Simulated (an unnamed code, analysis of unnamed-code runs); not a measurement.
# Can an added hole hop between Br atoms in LaBr3 (P6_3/m)?, part 2 of 3

Question: does an added hole stay on the Br atom where it is started in LaBr3 (P6_3/m), and if so, how high is the barrier for a hop to another Br site nearby? Model: a cell of 72 host atoms.

unnamed code; plane-wave PAW DFT, PBEsol+U; relaxation of all atoms of a supercell at fixed charge in a uniform background; PAW set soft_1.

So far. Step 2 (The cell without the carrier): The largest displacement from an ideal site is 0.032 Å.

### Step 3. The hole on the first site

The nearest neighbour or neighbours of the site start displaced and the site's starting moment is changed by the carrier's spin, since a carrier doesn't trap itself in the undistorted lattice.

Input file A.relax/input.yaml:

```yaml
crystal:
  lattice:
    - [11.88624184, 6.86252498, 0.0]
    - [-11.88624189, 6.8625249, 0.0]
    - [0.0, 0.0, 13.35366085]
  atoms:
    - { symbol: La, position: [4.2e-05, 0.333573, 0.25028] }
    - { symbol: La, position: [0.333477, 0.000147, 0.250326] }
    - { symbol: La, position: [0.670272, 0.675461, 0.242136] }
    - { symbol: La, position: [0.000273, 0.667118, 0.083651] }
    - { symbol: La, position: [0.333406, 0.333551, 0.083652] }
    - { symbol: La, position: [0.666827, -2.7e-05, 0.083739] }
    - { symbol: Br, position: [0.107225, 0.596451, 0.250343] }
    - { symbol: Br, position: [0.440502, 0.263029, 0.250215] }
    - { symbol: Br, position: [0.773857, 0.929707, 0.250378] }
    - { symbol: Br, position: [0.177659, 0.440648, 0.083559] }
    - { symbol: Br, position: [0.511112, 0.107128, 0.083659] }
    - { symbol: Br, position: [0.844373, 0.774122, 0.083709] }
    - { symbol: Br, position: [0.226457, 0.070612, 0.083613] }
    - { symbol: Br, position: [0.5596, 0.737162, 0.083638] }
    - { symbol: Br, position: [0.892906, 0.404007, 0.083602] }
    - { symbol: Br, position: [0.155837, 0.226317, 0.250264] }
    - { symbol: Br, position: [0.489107, 0.892841, 0.250414] }
    - { symbol: Br, position: [0.822538, 0.559678, 0.250206] }
    - { symbol: Br, position: [0.070618, 0.844483, 0.250328] }
    - { symbol: Br, position: [0.403862, 0.511007, 0.250368] }
    - { symbol: Br, position: [0.737192, 0.177708, 0.250263] }
    - { symbol: Br, position: [0.263169, 0.822648, 0.083606] }
    - { symbol: Br, position: [0.596392, 0.489347, 0.083706] }
    - { symbol: Br, position: [0.929734, 0.155901, 0.08372] }
    - { symbol: La, position: [3.5e-05, 0.333462, 0.58359] }
    - { symbol: La, position: [0.333566, 0.000195, 0.583654] }
    - { symbol: La, position: [0.670254, 0.675307, 0.591719] }
    - { symbol: La, position: [-4.1e-05, 0.666768, 0.416958] }
    - { symbol: La, position: [0.320836, 0.325769, 0.417021] }
    - { symbol: La, position: [0.666812, 0.000236, 0.416953] }
    - { symbol: Br, position: [0.107136, 0.596356, 0.583579] }
    - { symbol: Br, position: [0.440729, 0.263159, 0.58362] }
    - { symbol: Br, position: [0.773966, 0.929695, 0.583502] }
    - { symbol: Br, position: [0.177618, 0.440551, 0.416972] }
    - { symbol: Br, position: [0.511017, 0.107332, 0.416946] }
    - { symbol: Br, position: [0.844368, 0.773906, 0.41691] }
    - { symbol: Br, position: [0.226364, 0.070635, 0.417049] }
    - { symbol: Br, position: [0.559668, 0.73721, 0.417008] }
    - { symbol: Br, position: [0.892769, 0.403869, 0.416969] }
    - { symbol: Br, position: [0.155848, 0.226346, 0.583722] }
    - { symbol: Br, position: [0.489299, 0.893075, 0.583597] }
    - { symbol: Br, position: [0.822491, 0.559527, 0.583673] }
    - { symbol: Br, position: [0.070526, 0.844414, 0.583544] }
    - { symbol: Br, position: [0.403849, 0.511074, 0.583667] }
    - { symbol: Br, position: [0.737183, 0.1777, 0.583612] }
    - { symbol: Br, position: [0.263001, 0.822637, 0.417037] }
    - { symbol: Br, position: [0.596389, 0.489156, 0.416898], spin: 1.0 }
    - { symbol: Br, position: [0.929735, 0.156006, 0.416961] }
    - { symbol: La, position: [8.4e-05, 0.333462, 0.917008] }
    - { symbol: La, position: [0.333627, 0.000204, 0.916955] }
    - { symbol: La, position: [0.666792, 0.666832, 0.91695] }
    - { symbol: La, position: [0.000157, 0.666908, 0.750273] }
    - { symbol: La, position: [0.333534, 0.333536, 0.750237] }
    - { symbol: La, position: [0.666886, 0.000122, 0.750229] }
    - { symbol: Br, position: [0.107197, 0.596468, 0.91701] }
    - { symbol: Br, position: [0.440652, 0.263105, 0.917128] }
    - { symbol: Br, position: [0.773977, 0.929693, 0.916935] }
    - { symbol: Br, position: [0.17751, 0.440552, 0.750324] }
    - { symbol: Br, position: [0.511159, 0.107398, 0.750345] }
    - { symbol: Br, position: [0.844255, 0.773914, 0.750184] }
    - { symbol: Br, position: [0.226611, 0.070707, 0.750238] }
    - { symbol: Br, position: [0.559747, 0.737266, 0.750201] }
    - { symbol: Br, position: [0.892922, 0.40387, 0.750332] }
    - { symbol: Br, position: [0.155989, 0.22634, 0.916937] }
    - { symbol: Br, position: [0.489364, 0.892992, 0.916946] }
    - { symbol: Br, position: [0.822631, 0.559837, 0.917051] }
    - { symbol: Br, position: [0.070598, 0.844554, 0.916954] }
    - { symbol: Br, position: [0.403921, 0.51108, 0.916901] }
    - { symbol: Br, position: [0.737271, 0.177496, 0.917032] }
    - { symbol: Br, position: [0.2631, 0.822666, 0.750322] }
    - { symbol: Br, position: [0.596423, 0.489265, 0.750313] }
    - { symbol: Br, position: [0.929649, 0.155877, 0.750232] }
total_charge: 1
basis:
  ecutwfc: 420
  xc_grid: 2
hamiltonian:
  xc: pbesol
  hubbard:
    sites: [{ species: Br, l: p, u_eff: 6.0 }]
    projectors: ortho-atomic
  pseudopotentials: { kind: paw, paw: { folder: soft_1 }, xc_functional: pbe }
kpoints:
  mp_grid: { grid: [1, 1, 1] }
magnetization:
  spin_polarized: true
  initial_magnetization: 1
  spin_locking: { lock_magnetization: hard }
scf:
  occupations: { method: fermi_dirac, width: 0.01 }
  max_iter: 120
  lower_state_search: "off"
output:
  forces: true
relax:
  f_tol: 0.015
  max_steps: 70
  escape_saddle: false
checkpoint:
  write: "../A.relax.run"
  compress: false
  write_wavefunctions: true
  write_every: 100000
```

Command:

```bash
dft run input.yaml --threads 4 --pin off --max-ram 17899MiB --backend cpu --events-out ev --progress --plain --runs-dir out
```

Numbers of over 12 decimals in the logs are rounded to 6 here.

What it wrote:

```text
[...]
Crystal: 72 atoms, lattice volume = 2178.506 Å³
Basis set: ecut = 420 eV, 42501 PW (Γ), exchange–correlation on 192×192×180 points (8 copies of the dense FFT grid, shifted against one another)
Bands: 360, of which v1, the nominal top of the filled ones, is band 288 counted from 1 (287 counted from 0)
Symmetry: 1 space group operations
[...]
k-points: 1
[...]
Starting moments: Σ|m| = 1 μB on 1 of 72 sites
[...]
SCF iter   1: F=—  HF=-258744.946225 eV  |F-HF|=—  |Δ(HF+E_count)|=         —  Δρ=1.63e-2 (↑1.55e-2 ↓1.63e-2)  dr2=6.88e1  dr2_m=7.65e-2  M=1.000 μB ∫|m|=1.445 μB  β_m=0.30  ethr=3.10e-3  ⟨swp⟩=4.0  Hψ=2448  notcnv=0
[...]
spin=Collinear: Resta preconditioning applied to the charge; magnetization (m = ρ↑ − ρ↓) channel mixes plain (no charge-response kernel on spin).
SCF iter   2: F=—  HF=-258736.588335 eV  |F-HF|=—  |Δ(HF+E_count)|=    8.36e0  Δρ=9.34e-3 (↑8.78e-3 ↓9.34e-3)  dr2=2.07e1  dr2_m=5.85e-2  M=1.000 μB ∫|m|=1.191 μB  β_m=0.46  ethr=3.10e-3  ⟨swp⟩=3.0  Hψ=1440  notcnv=0
[...]
SCF iter  12: F=-258735.643190 eV  HF=-258735.643189 eV  |F-HF|=6.34e-7  |Δ(HF+E_count)|=   4.26e-5  Δρ=2.46e-6 (↑1.63e-6 ↓2.46e-6)  dr2=6.81e-7  dr2_m=1.92e-8  M=1.000 μB ∫|m|=1.096 μB  ethr=2.84e-10  ⟨swp⟩=2.0  Hψ=2979  notcnv=0
SCF 1 converged in 12 iterations: F = -258735.643190 eV  dr2 = 6.81e-7
[...]
relax step   1: F+E_penalty+E_count = -258735.64318991 eV  Δ(F+E_penalty+E_count) = +0.000e0 eV  max|allowed force component| = 4.184e-1 eV/Å  Δτ_max = 0.0000 Å  (12 SCF iters, dr2 threshold 5.63e-6 eV, accepted)
[...]
relax step   2: F+E_penalty+E_count = -258735.88617107 eV  Δ(F+E_penalty+E_count) = -2.430e-1 eV  max|allowed force component| = 3.389e-1 eV/Å  Δτ_max = 0.1945 Å  (11 SCF iters, dr2 threshold 1.09e-5 eV, accepted)
relax step   3: F+E_penalty+E_count = -258735.97861375 eV  Δ(F+E_penalty+E_count) = -9.244e-2 eV  max|allowed force component| = 1.432e-1 eV/Å  Δτ_max = 0.0441 Å  (10 SCF iters, dr2 threshold 7.18e-6 eV, accepted)
relax step   4: F+E_penalty+E_count = -258736.00323221 eV  Δ(F+E_penalty+E_count) = -2.462e-2 eV  max|allowed force component| = 1.209e-1 eV/Å  Δτ_max = 0.0731 Å  (10 SCF iters, dr2 threshold 3.66e-6 eV, accepted)
relax step   5: F+E_penalty+E_count = -258736.01709472 eV  Δ(F+E_penalty+E_count) = -1.386e-2 eV  max|allowed force component| = 8.295e-2 eV/Å  Δτ_max = 0.1089 Å  (11 SCF iters, dr2 threshold 2.61e-6 eV, accepted)
relax step   6: F+E_penalty+E_count = -258736.02368950 eV  Δ(F+E_penalty+E_count) = -6.595e-3 eV  max|allowed force component| = 4.199e-2 eV/Å  Δτ_max = 0.0626 Å  (10 SCF iters, dr2 threshold 3.24e-6 eV, accepted)
relax step   7: F+E_penalty+E_count = -258736.02839623 eV  Δ(F+E_penalty+E_count) = -4.707e-3 eV  max|allowed force component| = 2.684e-2 eV/Å  Δτ_max = 0.0702 Å  (11 SCF iters, dr2 threshold 4.52e-7 eV, accepted)
relax step   8: F+E_penalty+E_count = -258736.02956049 eV  Δ(F+E_penalty+E_count) = -1.164e-3 eV  max|allowed force component| = 2.764e-2 eV/Å  Δτ_max = 0.0378 Å  (10 SCF iters, accepted)
relax step   9: F+E_penalty+E_count = -258736.03018917 eV  Δ(F+E_penalty+E_count) = -6.287e-4 eV  max|allowed force component| = 8.499e-3 eV/Å  Δτ_max = 0.0292 Å  (9 SCF iters, dr2 threshold 3.12e-7 eV, accepted)
[...]
SCF iter   2: F=-258736.030189 eV  HF=-258736.030189 eV  |F-HF|=2.44e-8  |Δ(HF+E_count)|=   1.38e-8  Δρ=3.01e-7 (↑2.36e-7 ↓3.01e-7)  dr2=1.17e-8  dr2_m=2.05e-10  M=1.000 μB ∫|m|=1.091 μB  ethr=2.91e-12  ⟨swp⟩=3.0  Hψ=1214  notcnv=0
SCF 10 converged in 2 iterations: F = -258736.030189 eV  dr2 = 1.17e-8
relax step  10: F+E_penalty+E_count = -258736.03018917 eV  Δ(F+E_penalty+E_count) = -2.328e-9 eV  max|allowed force component| = 8.509e-3 eV/Å  Δτ_max = 0.0000 Å  (2 SCF iters, accepted)
NSCF: frozen V_eff on 1 k-points
[...]
SCF converged after 2 iterations
Magnetization: 1.0000 μB (288.0000 up, 287.0000 down)
Absolute magnetization: 1.0769 μB (∫|ρ↑−ρ↓|, with the PAW one-centre terms)
[...]
Per-site moments (μB) at R_I (Å): [(-2.4144280553790833e-5, 1.259576), (3.150010192515081e-5, 1.260932), (-0.00175772, 1.243545), [... 69 left out ...]
Free energy (F): -258736.030189 eV
[...]
Internal energy: -258736.030189 eV  (E = F + TS)
E sigma→0 (E₀):  -258736.030189 eV
Fermi energy:    4.137338 (↑ 4.519636, ↓ 4.133871) eV
[...]
--- Forces (eV/Å), atoms counted from 1 ---
  atom   1  La     0.00284661     0.00130520    -0.00156377
  atom   2  La    -0.00181055    -0.00124875    -0.00175862
  [... 24 atoms left out ...]
  atom  27  La     0.00342143     0.00508477     0.00458699
  [... 1 atom left out ...]
  atom  29  La     0.00643981     0.00792838     0.00006565
  [... 2 atoms left out ...]
  atom  32  Br    -0.00003004    -0.00145754    -0.00204275
  [... 5 atoms left out ...]
  atom  38  Br     0.00187921    -0.00115460     0.00002789
  [... 3 atoms left out ...]
  atom  42  Br    -0.00355734    -0.00097098    -0.00107589
  [... 1 atom left out ...]
  atom  44  Br    -0.00219600    -0.00279131    -0.00383356
  [... 2 atoms left out ...]
  atom  47  Br     0.00590792    -0.00850851    -0.00005885
  [... 5 atoms left out ...]
  atom  53  La    -0.00048182    -0.00282294    -0.00089317
  [... 8 atoms left out ...]
  atom  62  Br     0.00006366     0.00065070    -0.00142622
  [... 8 atoms left out ...]
  atom  71  Br    -0.00053582     0.00007574     0.00114671
  [... 1 atom left out ...]
  max |Σ_I F_I| component: 4.21e-5 eV/Å
--- Band table (eV) ---
[...]
Occupation matrices written to <dir>
--- Relaxed structure (10 steps of the walk, 10 accepted, 0 SCFs on fresh bases) ---
  F+E_penalty+E_count = -258736.03018917 eV   max|allowed force component| = 8.509e-3 eV/Å
  atoms:
    - { symbol: La, position: [-0.003854, 0.334242, 0.248613] }
    - { symbol: La, position: [0.332836, -0.002052, 0.249903] }
    [... 24 atoms left out ...]
    - { symbol: La, position: [0.672429, 0.676379, 0.589466] }
    [... 1 atom left out ...]
    - { symbol: La, position: [0.299370, 0.308372, 0.416967] }
    [... 2 atoms left out ...]
    - { symbol: Br, position: [0.433461, 0.260277, 0.575265] }
    [... 5 atoms left out ...]
    - { symbol: Br, position: [0.565525, 0.736761, 0.416965] }
    [... 3 atoms left out ...]
    - { symbol: Br, position: [0.823846, 0.563335, 0.583811] }
    [... 1 atom left out ...]
    - { symbol: Br, position: [0.412704, 0.503699, 0.567941] }
    [... 2 atoms left out ...]
    - { symbol: Br, position: [0.621565, 0.472747, 0.416969] }
    [... 5 atoms left out ...]
    - { symbol: La, position: [0.335086, 0.334819, 0.749372] }
    [... 8 atoms left out ...]
    - { symbol: Br, position: [0.556420, 0.735923, 0.749793] }
    [... 8 atoms left out ...]
    - { symbol: Br, position: [0.597208, 0.490482, 0.747700] }
    [... 1 atom left out ...]
```

Run time: 9.8 min. Hardware: 4 threads of Arm Neoverse V2, shared host; peak memory 4.4 GiB; 39 min of CPU time.

Relaxation path:

```
step  energy less that of the first step (eV)  largest force component (eV/Å)
   1                                   0.0000                          0.4184
   2                                  -0.2430                          0.3389
   3                                  -0.3354                          0.1432
   4                                  -0.3600                          0.1209
   5                                  -0.3739                          0.0830
   6                                  -0.3805                          0.0420
   7                                  -0.3852                          0.0268
   8                                  -0.3864                          0.0276
   9                                  -0.3870                          0.0085
  10                                  -0.3870                          0.0085
```

The atoms that moved most (Å):

```
atom      dx      dy      dz  length
Br47   0.494   0.060   0.001   0.498
Br44   0.193   0.010  -0.210   0.285
Br20   0.192   0.011   0.209   0.284
La29  -0.048  -0.267  -0.001   0.271
Br16  -0.036  -0.128  -0.108   0.171
Br40  -0.035  -0.128   0.107   0.171
Br37   0.010  -0.168  -0.001   0.168
Br32  -0.052  -0.070  -0.112   0.141
```

The moves above count from the input, in which the site's nearest neighbours were already displaced; the distances below compare with the cell without the carrier.

Distances from Br47 without and with the hole:

```
atom  without (Å)  with (Å)
La27         3.08      3.41
 La3         3.08      3.41
La29         3.14      3.83
Br42         3.54      3.28
Br18         3.54      3.28
 Br8         3.54      3.48
Br32         3.54      3.48
Br20         3.58      3.70
Br44         3.58      3.70
Br36         3.68      3.68
```

The largest changes of the moments are 0.81 μB on Br47, 0.02 μB on Br42 and 0.02 μB on Br18. The largest part sits on the chosen site.

### Step 4. The hole on the second site

The same start is made on the second site, to get the end of the hop.

Input file B.relax/input.yaml:

```yaml
crystal:
  lattice:
    - [11.88624184, 6.86252498, 0.0]
    - [-11.88624189, 6.8625249, 0.0]
    - [0.0, 0.0, 13.35366085]
  atoms:
    - { symbol: La, position: [4.2e-05, 0.333573, 0.25028] }
    - { symbol: La, position: [0.333477, 0.000147, 0.250326] }
[... 24 atom lines left out ...]
    - { symbol: La, position: [0.670254, 0.675307, 0.575394] }
[... 4 atom lines left out ...]
    - { symbol: Br, position: [0.440729, 0.263159, 0.58362] }
[... 9 atom lines left out ...]
    - { symbol: Br, position: [0.822491, 0.559527, 0.583673] }
[... 1 atom line left out ...]
    - { symbol: Br, position: [0.403849, 0.511074, 0.583667] }
[... 2 atom lines left out ...]
    - { symbol: Br, position: [0.596389, 0.489156, 0.416898] }
[... 23 atom lines left out ...]
    - { symbol: Br, position: [0.596423, 0.489265, 0.750313], spin: 1.0 }
    - { symbol: Br, position: [0.929649, 0.155877, 0.750232] }
total_charge: 1
basis:
  ecutwfc: 420
  xc_grid: 2
hamiltonian:
  xc: pbesol
  hubbard:
    sites: [{ species: Br, l: p, u_eff: 6.0 }]
    projectors: ortho-atomic
  pseudopotentials: { kind: paw, paw: { folder: soft_1 }, xc_functional: pbe }
kpoints:
  mp_grid: { grid: [1, 1, 1] }
magnetization:
  spin_polarized: true
  initial_magnetization: 1
  spin_locking: { lock_magnetization: hard }
scf:
  occupations: { method: fermi_dirac, width: 0.01 }
  max_iter: 120
  lower_state_search: "off"
output:
  forces: true
relax:
  f_tol: 0.015
  max_steps: 70
  escape_saddle: false
checkpoint:
  write: "../B.relax.run"
  compress: false
  write_wavefunctions: true
  write_every: 100000
```

What it wrote:

```text
[...]
Crystal: 72 atoms, lattice volume = 2178.506 Å³
Basis set: ecut = 420 eV, 42501 PW (Γ), exchange–correlation on 192×192×180 points (8 copies of the dense FFT grid, shifted against one another)
Bands: 360, of which v1, the nominal top of the filled ones, is band 288 counted from 1 (287 counted from 0)
Symmetry: 1 space group operations
[...]
k-points: 1
[...]
Starting moments: Σ|m| = 1 μB on 1 of 72 sites
[...]
SCF iter   1: F=—  HF=-258744.943802 eV  |F-HF|=—  |Δ(HF+E_count)|=         —  Δρ=1.63e-2 (↑1.55e-2 ↓1.63e-2)  dr2=6.88e1  dr2_m=7.65e-2  M=1.000 μB ∫|m|=1.444 μB  β_m=0.30  ethr=3.10e-3  ⟨swp⟩=4.0  Hψ=2448  notcnv=0
[...]
F+E_penalty+E_count = -258736.03019096 eV   max|allowed force component| = 8.400e-3 eV/Å
  atoms:
    - { symbol: La, position: [0.003364, 0.337030, 0.250299] }
    - { symbol: La, position: [0.335180, 0.002710, 0.250300] }
[...]
- { symbol: La, position: [0.672430, 0.676380, 0.577796] }
    [... 1 atom left out ...]
    - { symbol: La, position: [0.335084, 0.334818, 0.417893] }
[...]
- { symbol: Br, position: [0.433461, 0.260277, 0.592001] }
[...]
- { symbol: Br, position: [0.556418, 0.735922, 0.417471] }
[...]
- { symbol: Br, position: [0.823846, 0.563336, 0.583456] }
    [... 1 atom left out ...]
    - { symbol: Br, position: [0.412705, 0.503700, 0.599325] }
    [... 2 atoms left out ...]
    - { symbol: Br, position: [0.597208, 0.490482, 0.419564] }
    [... 5 atoms left out ...]
    - { symbol: La, position: [0.299375, 0.308376, 0.750299] }
    [... 8 atoms left out ...]
    - { symbol: Br, position: [0.565527, 0.736760, 0.750299] }
    [... 8 atoms left out ...]
    - { symbol: Br, position: [0.621562, 0.472744, 0.750300] }
    [... 1 atom left out ...]
[key lines of the parts left out:]
SCF converged after 3 iterations
Magnetization: 1.0000 μB (288.0000 up, 287.0000 down)
Free energy (F): -258736.030191 eV
Fermi energy:    4.137408 (↑ 4.519646, ↓ 4.133941) eV
```

Elapsed: 11 min, on 4 threads; peak memory 4.4 GiB.

Distances from Br71 without and with the hole:

```
atom  without (Å)  with (Å)
La27         3.08      3.41
La51         3.08      3.41
La53         3.14      3.83
Br42         3.54      3.28
Br66         3.54      3.28
Br56         3.54      3.48
Br32         3.54      3.48
Br68         3.58      3.70
Br44         3.58      3.70
Br60         3.68      3.68
```

The largest changes of the moments are 0.81 μB on Br71, 0.02 μB on Br42 and 0.02 μB on Br66. The largest part sits on the chosen site.

(Part 2 of 3 ends here.)

[Logs are printed without paths, hosts, clocks, repeated set-up lines and the standing remarks that a program may print on its own settings, such as how far it seeks lower states.]

[Hosts, paths, dates, database ids (printed as entryN), source tags and the programs' standing remarks are cut or masked in the printed files.]
